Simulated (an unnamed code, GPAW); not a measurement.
# MoSeS (model structure): what the settings do to the optical spectrum, part 2 of 2

Aim: to see which settings the spectrum of MoSeS (model structure) depends on. The structure is a model built here, which may or may not match a known phase. The cell is first relaxed with the unnamed code.

GPAW 26.7.0; DFT, PBE, plane-wave PAW (GPAW data sets), scalar-relativistic, RPA, optical limit.

So far. Step 3 (Ground state): There is a gap, 1.69 eV on this mesh (points off the mesh can give less), so no carriers' term is needed. Step 6 (Fewer bands): The static polarisability goes from 6.76 to 6.59 Å.

### 8. Broadening, 0.3 eV

The broadening is typed; it stands in for lifetimes and for the finite mesh, and it sets peak heights.

File df.py:

```python
from gpaw.response.df import DielectricFunction

df = DielectricFunction('full.gpw', frequencies={'type': 'nonlinear', 'domega0': 0.03, 'omega2': 8},
                        ecut=50,
                        eta=0.3,
                        nbands=46,
                        truncation='2D',
                        txt='df.txt')
for direction in ['x']:
    df.get_polarizability(xc='RPA', direction=direction, filename=f'df_{direction}.csv')
```

Run with:

```
$ OMP_NUM_THREADS=1 python df.py
```

The log of the run:

```text
Using integrator: PointIntegrator
NonLinearFrequencyDescriptor(from 0.000 to 84.484 eV, 525 points)
Nonperiodic BCs:  [False False  True]
Using integrator: PointIntegrator
NonLinearFrequencyDescriptor(from 0.000 to 84.484 eV, 525 points)
Nonperiodic BCs:  [False False  True]

Calculating chi0 body with:
    Ground state adapter containing:
    Number of spins: 1
    Number of kpoints: 400
    Number of irreducible kpoints: 44
    Number of completely occupied states: 13
    Number of partially occupied states: 13

    Linear response parametrization:
    q_c: [0.0, 0.0, 0.0]
[...]
Calculating chi0 optical extensions with:
    Ground state adapter containing:
    Number of spins: 1
    Number of kpoints: 400
    Number of irreducible kpoints: 44
    Number of completely occupied states: 13
    Number of partially occupied states: 13

    Linear response parametrization:
    Number of frequency points: 525
    Planewave cutoff: 50.0
    Number of bands: 46
    Number of planewaves: 125
    Broadening (eta): 0.3
Integrating chi0 head and wings.

Symmetries of q_c:
    Direct symmetries (Uq -> q): 6
    Indirect symmetries (TUq -> q): 6
In total 12 allowed symmetries.

44 groups of equivalent kpoints. 89.0% reduction.

Integral kind: spectral function wings
```

Read-outs, printed or worked out from the files:

| Property | Result |
| --- | --- |
| static polarisability along x | 6.697 Å |
| strongest absorbance peak | 3.001 eV |
| peak absorbance | 15.28 % |

The absorbance of the free sheet has structure finer than the step of the table below, so its rows give means over 0.5 eV, whole bins alone (the curve runs from 0 to 17.4 eV). Peaks (eV: height): base run 2.94: 23.7, 3.55: 19.8, 3.89: 17.5, 4.75: 14.9, 6.07: 14.8, 8.96: 9.04, 10.24: 14.2; broadening, 0.3 eV 3.02: 15.3, 10.31: 11.5.

The runs together. Absorbance of the free sheet against photon energy; means over each step:

```csv
photon energy (eV),base run (%),"broadening, 0.3 eV (%)"
0.5,0.0141,0.0810
1.0,0.0782,0.419
1.5,1.24,1.76
2.0,4.10,4.82
2.5,12.7,10.8
3.0,18.4,14.9
3.5,15.7,14.8
4.0,15.9,14.4
4.5,12.7,13.0
5.0,12.1,12.2
5.5,11.7,11.8
6.0,13.4,11.9
6.5,9.49,9.92
7.0,7.11,8.07
7.5,6.20,6.89
8.0,4.67,6.22
8.5,7.18,7.21
9.0,7.70,7.85
9.5,8.54,8.92
10.0,11.7,10.8
10.5,12.0,11.2
11.0,11.2,10.7
11.5,10.6,10.1
12.0,8.33,8.92
12.5,8.43,8.44
13.0,8.48,8.15
13.5,6.63,7.22
14.0,6.94,6.89
14.5,6.33,6.54
15.0,6.13,6.11
15.5,5.35,5.56
16.0,4.62,4.92
16.5,3.70,4.49
17.0,4.79,4.89
```

The static polarisability goes from 6.76 to 6.70 Å.

### 9. Local-field cutoff, 15 eV

The size of the dielectric matrix is changed.

File df.py:

```python
from gpaw.response.df import DielectricFunction

df = DielectricFunction('full.gpw', frequencies={'type': 'nonlinear', 'domega0': 0.03, 'omega2': 8},
                        ecut=15,
                        eta=0.05,
                        nbands=46,
                        truncation='2D',
                        txt='df.txt')
for direction in ['z']:
    df.get_polarizability(xc='RPA', direction=direction, filename=f'df_{direction}.csv')
```

Run with:

```
$ OMP_NUM_THREADS=1 python df.py
```

The log of the run:

```text
Using integrator: PointIntegrator
NonLinearFrequencyDescriptor(from 0.000 to 84.484 eV, 525 points)
Nonperiodic BCs:  [False False  True]
Using integrator: PointIntegrator
NonLinearFrequencyDescriptor(from 0.000 to 84.484 eV, 525 points)
Nonperiodic BCs:  [False False  True]

Calculating chi0 body with:
    Ground state adapter containing:
    Number of spins: 1
    Number of kpoints: 400
    Number of irreducible kpoints: 44
    Number of completely occupied states: 13
    Number of partially occupied states: 13

    Linear response parametrization:
    q_c: [0.0, 0.0, 0.0]
[...]
Calculating chi0 optical extensions with:
    Ground state adapter containing:
    Number of spins: 1
    Number of kpoints: 400
    Number of irreducible kpoints: 44
    Number of completely occupied states: 13
    Number of partially occupied states: 13

    Linear response parametrization:
    Number of frequency points: 525
    Planewave cutoff: 15.0
    Number of bands: 46
    Number of planewaves: 13
    Broadening (eta): 0.05
Integrating chi0 head and wings.

Symmetries of q_c:
    Direct symmetries (Uq -> q): 6
    Indirect symmetries (TUq -> q): 6
In total 12 allowed symmetries.

44 groups of equivalent kpoints. 89.0% reduction.

Integral kind: spectral function wings
```

The local-field cutoff is low, so local fields may not be converged.

The Im polarisability per area has structure finer than the step of the table below, so its rows give means over 0.5 eV, whole bins alone (the curve runs from 0 to 17.4 eV). Peaks (eV: height): base run 8.52: 0.124, 15.15: 0.220, 16.23: 0.257, 16.96: 0.252; local-field cutoff, 15 eV 8.52: 0.119, 15.15: 0.189, 16.13: 0.220.

The runs together. Im polarisability per area against photon energy; means over each step:

```csv
photon energy (eV),base run (Å),"local-field cutoff, 15 eV (Å)"
0.5,8.4e-5,8.4e-5
1.0,1.8e-4,1.8e-4
1.5,3.0e-4,3.0e-4
2.0,5.6e-4,5.8e-4
2.5,0.00299,0.00297
3.0,0.00893,0.00908
3.5,0.0104,0.0105
4.0,0.0151,0.0168
4.5,0.0207,0.0213
5.0,0.0158,0.0150
5.5,0.0241,0.0234
6.0,0.0360,0.0344
6.5,0.0479,0.0457
7.0,0.0523,0.0514
7.5,0.0599,0.0585
8.0,0.0691,0.0683
8.5,0.108,0.103
9.0,0.0893,0.0821
9.5,0.0800,0.0742
10.0,0.0932,0.0859
10.5,0.0918,0.0816
11.0,0.106,0.0951
11.5,0.117,0.106
12.0,0.112,0.101
12.5,0.127,0.114
13.0,0.137,0.122
13.5,0.145,0.127
14.0,0.157,0.137
14.5,0.163,0.145
15.0,0.204,0.175
15.5,0.184,0.173
16.0,0.220,0.201
16.5,0.222,0.171
17.0,0.232,0.195
```

### 10. Result

Missteps, static runs and runs along another axis are left out of this table.

The runs compared:

```csv
no.,run,static polarisability along x (Å)
1,"dielectric function, RPA",6.758
2,fewer bands,6.595
3,"broadening, 0.3 eV",6.697
```

### 11. Outcome

```json
{"static polarisability along x": "6.76 Å"}
```

What this shows: The static polarisability, missteps apart, moves most in “fewer bands” (-2 %). It changes by under 1 % in “broadening, 0.3 eV”. On the mesh the gap is 1.57 eV and the least direct gap 1.60 eV. Across the runs of step 10 the static polarisability along x runs from 6.59 Å (fewer bands) to 6.76 Å (dielectric function, RPA). Excitons and phonon-assisted transitions are missing; PBE gaps are as a rule too small, which pulls the onset down and the polarisability up. The curves end at 17 eV, about where the summed bands run out. GPAW gives the polarisability directly, with the Coulomb interaction cut off across the sheet. The mesh misses the corner K of the hexagonal zone, so gaps read from it can be too wide where band edges lie there. In this version of GPAW the matrix elements of the optical limit are incomplete, which can lower ε − 1 by up to a tenth where first-row anions or d states rule, and shift it by more in d metals. In the base run the sum runs over mesh points 0.11 Å⁻¹ apart with no interpolation, so peaks are partly noise of the mesh and static values carry its error.

[Machine, clock and banner lines and Python warnings are left out of the logs.]

[Logs are printed without paths, hosts, clocks, repeated set-up lines and the standing remarks that a program may print on its own settings, such as how far it seeks lower states.]

[Hosts, paths, dates, database ids (printed as entryN), source tags and the programs' standing remarks are cut or masked in the printed files.]
